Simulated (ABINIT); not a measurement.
# Mg2Si (Fm-3m): G0W0 with ABINIT, start to end, part 3 of 3

Wanted: ground state, empty states, screening and self-energy for Mg2Si (Fm-3m).

ABINIT 10.8.3; LDA and many-body steps on it, plane waves. Known limits of the many-body steps: not at the basis limit; mesh may overstate the screening; coarse k mesh.

So far. Step 4 (Empty states on the mesh, 4×4×4 mesh, 240 bands): On this mesh the gap is 0.158 eV. Step 5 (Screening, 4×4×4 mesh, 232 bands, screening to 179.6 eV): Local fields lower ε∞ by 12 %.

## Step 6: Self-energy, 4×4×4 mesh, 232 bands, screening to 179.6 eV

The self-energy is evaluated for the states that the input lists, and the levels follow from it, in one-shot runs by the linearised quasiparticle equation.

This step: G0W0 on LDA, plane waves, norm-conserving pseudopotentials.

Input file run.abi:

```
acell 3*1.0 Angstrom
rprim 
  -0.000000000000 3.175000000000 3.175000000000
  3.175000000000 -0.000000000000 3.175000000000
  3.175000000000 3.175000000000 -0.000000000000
ntypat 2
znucl 12 14
natom 3
typat 1 1 2
xred 
  0.250000000000 0.250000000000 0.250000000000
  0.750000000000 0.750000000000 0.750000000000
  0.000000000000 0.000000000000 0.000000000000
pp_dirpath "pseudos"
pseudos "Mg.upf, Si.upf"
ecut 38
ngkpt 4 4 4
nshiftk 1
shiftk 0 0 0
kptopt 1
chksymbreak 0
istwfk *1
occopt 1
irdwfk 1
optdriver 4
nband 232
gwcalctyp 0
ecutsigx 38
symsigma 1
nkptgw 8
kptgw 
  0.0000000000 0.0000000000 0.0000000000
  0.2500000000 0.0000000000 0.0000000000
  0.5000000000 0.0000000000 0.0000000000
  0.2500000000 0.2500000000 0.0000000000
  0.5000000000 0.2500000000 0.0000000000
  -0.2500000000 0.2500000000 0.0000000000
  0.5000000000 0.5000000000 0.0000000000
  -0.2500000000 0.5000000000 0.2500000000
bdgw 
  9 16
  9 16
  9 16
  9 16
  9 16
  9 16
  9 16
  9 16
ecuteps 6.6
irdscr 1
ppmodel 1
indata_prefix "in"
outdata_prefix "out"
tmpdata_prefix "tmp"
```

Run with:

```bash
> OMP_NUM_THREADS=1 mpirun -n 4 abinit run.abi > log
```

Numbers of over 12 decimals in the logs are rounded to 6 here.

The program printed:

```text
.Version 10.8.3 of ABINIT. v10.8.2 released Aug 2026.

 Symmetries : space group Fm -3 m (#225); Bravais cF (face-center cubic)
[... echo of the input left out ...]
== DATASET  1 ==================================================================
-   mpi_nproc: 4, omp_nthreads: 1 (-1 if OMP is not activated)

--- !DatasetInfo
iteration_state: {dtset: 1, }
dimensions: {natom: 3, nkpt: 8, mband: 232, nsppol: 1, nspinor: 1, nspden: 1, mpw: 4909, }
cutoff_energies: {ecut:  38.0, pawecutdg:  -1.0, }
electrons: {nelect:   2.40000000E+01, charge:   0.00000000E+00, occopt:   1.00000000E+00, tsmear:   1.00000000E-02, }

 SIGMA: Calculation of the GW corrections

 Based on a program developped by R.W. Godby, V. Olevano, G. Onida, and L. Reining.
 Incorporated in ABINIT by V. Olevano, G.-M. Rignanese, and M. Torrent.
.Using double precision arithmetic ; gwpc =  8

[... cell and pseudopotentials left out ...]
--------------------------------------------------------------------------------

 ==== K-mesh for the wavefunctions ====
 Number of points in the irreducible wedge :     8
[... list of points left out ...]
 Together with 48 symmetry operations and time-reversal symmetry
 yields    64 points in the full Brillouin Zone.

 ==== Q-mesh for screening function ====
 Number of points in the irreducible wedge :     8
[... list of points left out ...]
 Together with 48 symmetry operations and time-reversal symmetry
 yields    64 points in the full Brillouin Zone.

 vcoul_init : cutoff-mode = AUXILIARY_FUNCTION
 q-points for optical limit:   1
     1)      0.000010    0.000020    0.000030
 setmesh: FFT mesh size selected  =    48x   48x   48
          total number of points  =       110592

 Number of electrons calculated from density =   24.0000; Expected =   24.0000
 average of density, n =  0.055559
 r_s =    1.6257
 omega_plasma =   22.7370 [eV]

 === KS Band Gaps ===
  >>>> For spin  1
   Minimum direct gap =   1.7134 [eV], located at k-point      :   0.0000  0.0000  0.0000
   Fundamental gap    =   0.1581 [eV], Top of valence bands at :   0.0000  0.0000  0.0000
                                       Bottom of conduction at :   0.5000  0.5000  0.0000
 SIGMA fundamental parameters:
 PLASMON POLE MODEL  1
 number of plane-waves for SigmaX                 4909
 number of plane-waves for SigmaC and W            339
 number of plane-waves for wavefunctions          4909
 number of bands                                   232
 number of independent spin polarizations            1
 number of spinorial components                      1
 number of k-points in IBZ                           8
 number of q-points in IBZ                           8
 number of symmetry operations                      48
 number of k-points in BZ                           64
 number of q-points in BZ                           64
 number of frequencies for dSigma/dE                 9
 frequency step for dSigma/dE [eV]                0.25
 number of omega for Sigma on real axis              0
 max omega for Sigma on real axis  [eV]           0.00
 zcut for avoiding poles [eV]                     0.10

 EPSILON^-1 parameters (SCR file):
 dimension of the eps^-1 matrix on file            339
 dimension of the eps^-1 matrix used               339
 number of plane-waves for wavefunctions          4909
 number of bands                                   232
 number of q-points in IBZ                           8
 number of frequencies                               2
 number of real frequencies                          1
 number of imag frequencies                          1

 matrix elements of self-energy operator (all in [eV])

 Perturbative Calculation

--- !SelfEnergy_ee
iteration_state: {dtset: 1, }
kpoint     : [   0.000,    0.000,    0.000, ]
spin       : 1
KS_gap     :    1.713
QP_gap     :    2.266
Delta_QP_KS:    0.552
data: !SigmaeeData |
     Band     E0 <VxcDFT>   SigX SigC(E0)      Z dSigC/dE  Sig(E)    E-E0       E
        9  -5.020  -9.900 -15.790   5.916   0.527  -0.898  -9.886   0.014  -5.007
       10   4.116 -10.093 -11.346   0.461   0.753  -0.328 -10.690  -0.596   3.519
       11   4.116 -10.093 -11.346   0.461   0.753  -0.328 -10.690  -0.596   3.519
       12   4.116 -10.093 -11.346   0.461   0.753  -0.328 -10.690  -0.596   3.519
       13   5.829  -9.450  -5.237  -4.270   0.763  -0.310  -9.494  -0.044   5.785
       14   6.620  -9.732  -5.448  -4.013   0.763  -0.310  -9.525   0.207   6.826
       15   6.620  -9.732  -5.448  -4.013   0.763  -0.310  -9.525   0.207   6.826
       16   6.620  -9.732  -5.448  -4.013   0.763  -0.310  -9.525   0.207   6.826

--- !SelfEnergy_ee
iteration_state: {dtset: 1, }
kpoint     : [   0.250,    0.000,    0.000, ]
spin       : 1
KS_gap     :    1.969
QP_gap     :    2.645
Delta_QP_KS:    0.677
data: !SigmaeeData |
     Band     E0 <VxcDFT>   SigX SigC(E0)      Z dSigC/dE  Sig(E)    E-E0       E
        9  -4.479 -10.015 -15.661   5.473   0.595  -0.681 -10.118  -0.103  -4.582
       10   1.295  -9.686 -11.926   1.547   0.735  -0.360 -10.195  -0.509   0.786
[...]
--- !SelfEnergy_ee
iteration_state: {dtset: 1, }
kpoint     : [   0.500,    0.000,    0.000, ]
spin       : 1
KS_gap     :    1.833
QP_gap     :    2.514
Delta_QP_KS:    0.681
data: !SigmaeeData |
     Band     E0 <VxcDFT>   SigX SigC(E0)      Z dSigC/dE  Sig(E)    E-E0       E
[...]
--- !SelfEnergy_ee
iteration_state: {dtset: 1, }
kpoint     : [   0.250,    0.250,    0.000, ]
spin       : 1
KS_gap     :    2.381
QP_gap     :    3.112
Delta_QP_KS:    0.731
data: !SigmaeeData |
     Band     E0 <VxcDFT>   SigX SigC(E0)      Z dSigC/dE  Sig(E)    E-E0       E
[...]
--- !SelfEnergy_ee
iteration_state: {dtset: 1, }
kpoint     : [   0.500,    0.250,    0.000, ]
spin       : 1
KS_gap     :    2.399
QP_gap     :    3.005
Delta_QP_KS:    0.606
data: !SigmaeeData |
     Band     E0 <VxcDFT>   SigX SigC(E0)      Z dSigC/dE  Sig(E)    E-E0       E
[...]
--- !SelfEnergy_ee
iteration_state: {dtset: 1, }
kpoint     : [  -0.250,    0.250,    0.000, ]
spin       : 1
KS_gap     :    2.540
QP_gap     :    3.185
Delta_QP_KS:    0.645
data: !SigmaeeData |
     Band     E0 <VxcDFT>   SigX SigC(E0)      Z dSigC/dE  Sig(E)    E-E0       E
[...]
--- !SelfEnergy_ee
iteration_state: {dtset: 1, }
kpoint     : [   0.500,    0.500,    0.000, ]
spin       : 1
KS_gap     :    2.115
QP_gap     :    2.604
Delta_QP_KS:    0.489
data: !SigmaeeData |
     Band     E0 <VxcDFT>   SigX SigC(E0)      Z dSigC/dE  Sig(E)    E-E0       E
[...]
--- !SelfEnergy_ee
iteration_state: {dtset: 1, }
kpoint     : [  -0.250,    0.500,    0.250, ]
spin       : 1
KS_gap     :    5.320
QP_gap     :    5.644
Delta_QP_KS:    0.324
data: !SigmaeeData |
     Band     E0 <VxcDFT>   SigX SigC(E0)      Z dSigC/dE  Sig(E)    E-E0       E
[...]
12   1.441  -9.253 -11.216   1.318   0.743  -0.345  -9.732  -0.479   0.962
       13   6.761  -8.530  -4.634  -4.100   0.763  -0.310  -8.686  -0.155   6.606
       14   7.598  -9.989  -5.308  -4.494   0.753  -0.328  -9.848   0.141   7.739
       15   7.598  -9.989  -5.308  -4.494   0.753  -0.328  -9.848   0.141   7.739
       16   7.945  -8.900  -4.071  -4.749   0.753  -0.327  -8.839   0.061   8.006

 New Fermi energy :        1.422977E-01 Ha ,    3.872117E+00 eV

 === QP Band Gaps ===
  >>>> For spin  1
   Minimum direct gap =   2.2657 [eV], located at k-point      :   0.0000  0.0000  0.0000
   Fundamental gap    =   0.7061 [eV], Top of valence bands at :   0.0000  0.0000  0.0000
                                       Bottom of conduction at :   0.5000  0.5000  0.0000

== END DATASET(S) ==============================================================
================================================================================

 -outvars: echo values of variables after computation  --------
           etotal      0.0000000000E+00
            nband         232
             nkpt           8
          spgroup         225
 [... the other variables as echoed above ...]

 Calculation completed.
```

Elapsed: 6.9 min, on 4 MPI ranks of Arm Neoverse V1, shared host; peak memory 2.3 GiB; 28 min of CPU time.

This step gave:

| Quantity | Value |
| --- | --- |
| G0W0 gap on the mesh | 0.7060 eV |
| starting gap on the mesh | 0.1581 eV |
| k of the valence top | 0, 0, 0 |
| k of the conduction bottom | 0.5, 0.5, 0 |
| Z at the valence top | 0.753 |
| Z at the conduction bottom | 0.777 |
| least direct G0W0 gap on the computed points | 2.266 eV |

The gap on the mesh goes from 0.16 eV to 0.71 eV, a correction of +0.55 eV.

Limits: finite bands, cutoff and mesh; coarse k mesh. v1 is the top filled band, c1 the lowest empty one. The levels before and after the correction (eV, zero at the valence-band top of each column):

```
           conduction bottom  valence top
Kohn-Sham               0.16         0.00
     G0W0               0.71         0.00
```

```
                       level  energy (eV)
Kohn-Sham            Γ v3-v1        0.000
Kohn-Sham               Γ c1        1.713
Kohn-Sham            Γ c2-c3        2.504
Kohn-Sham     (0.5 0.5 0) v3       -4.478
Kohn-Sham  (0.5 0.5 0) v2-v1       -1.956
Kohn-Sham     (0.5 0.5 0) c1        0.158
Kohn-Sham     (0.5 0.5 0) c2        0.299
Kohn-Sham     (0.5 0.5 0) c3        7.826
     G0W0            Γ v3-v1        0.000
     G0W0               Γ c1        2.266
     G0W0            Γ c2-c3        3.307
     G0W0     (0.5 0.5 0) v3       -4.355
     G0W0  (0.5 0.5 0) v2-v1       -1.898
     G0W0     (0.5 0.5 0) c1        0.706
     G0W0     (0.5 0.5 0) c2        1.083
     G0W0     (0.5 0.5 0) c3        8.269
```

## Step 7: Where the time went

Times are wall times on 4 MPI ranks of Arm Neoverse V1, shared host, good to a factor of about two.

```
                          step     time  share  memory (GiB)
                  ground state     11 s    2 %          0.34
bands along the symmetry lines     16 s    2 %          0.35
      empty states on the mesh  2.4 min   20 %           5.3
                     screening  2.1 min   17 %           2.2
                   self-energy  6.9 min   58 %           2.3
```

## Step 8: Results

```json
{
 "LDA gap": "0.16 eV, indirect",
 "G0W0 gap on the mesh": "0.71 eV",
 "GW settings": "4×4×4 mesh, 232 bands, screening to 179.6 eV, Godby-Needs plasmon pole",
 "known limits": "not at the basis limit; mesh may overstate the screening; coarse k mesh"
}
```

In words: G0W0 moves the gap on the mesh from 0.16 eV to 0.71 eV (+0.55 eV), with Z of 0.75 and 0.78 at the edges. Local fields lower the RPA ε∞ on this mesh from 35.11 to 30.89. The dearest step here is «self-energy». Bands and cutoff are finite, so the gap is not at the basis limit. The miss can reach some tenths of an eV and take either sign; the mesh is an error of its own. The 4×4×4 mesh is coarse for this cell, which bears on the long-range parts of exchange and screening. The RPA ε∞ on this mesh reaches over 25; with a narrow direct gap a coarse mesh can overstate it, and the correction is then too small.

[Paths, hosts, dates, memory and timing lines, banners, echoed tables and standing remarks are left out of the program output.]

[Logs are printed without paths, hosts, clocks, repeated set-up lines and the standing remarks that a program may print on its own settings, such as how far it seeks lower states.]

[Runs of the session that timed out or met a known fault of the program may be left out.]

[Hosts, paths, dates, database ids (printed as entryN), source tags and the programs' standing remarks are cut or masked in the printed files.]

[G0W0 gaps are taken among the corrected bands and points alone; a level outside them can change the order at an edge.]

[Where the unnamed code stands beside ABINIT at settings called matched, ABINIT's density can come from a denser mesh and the files from another edition; pairs whose starting gaps differed by over 0.03 eV were left out, so agreement reads better than it is.]
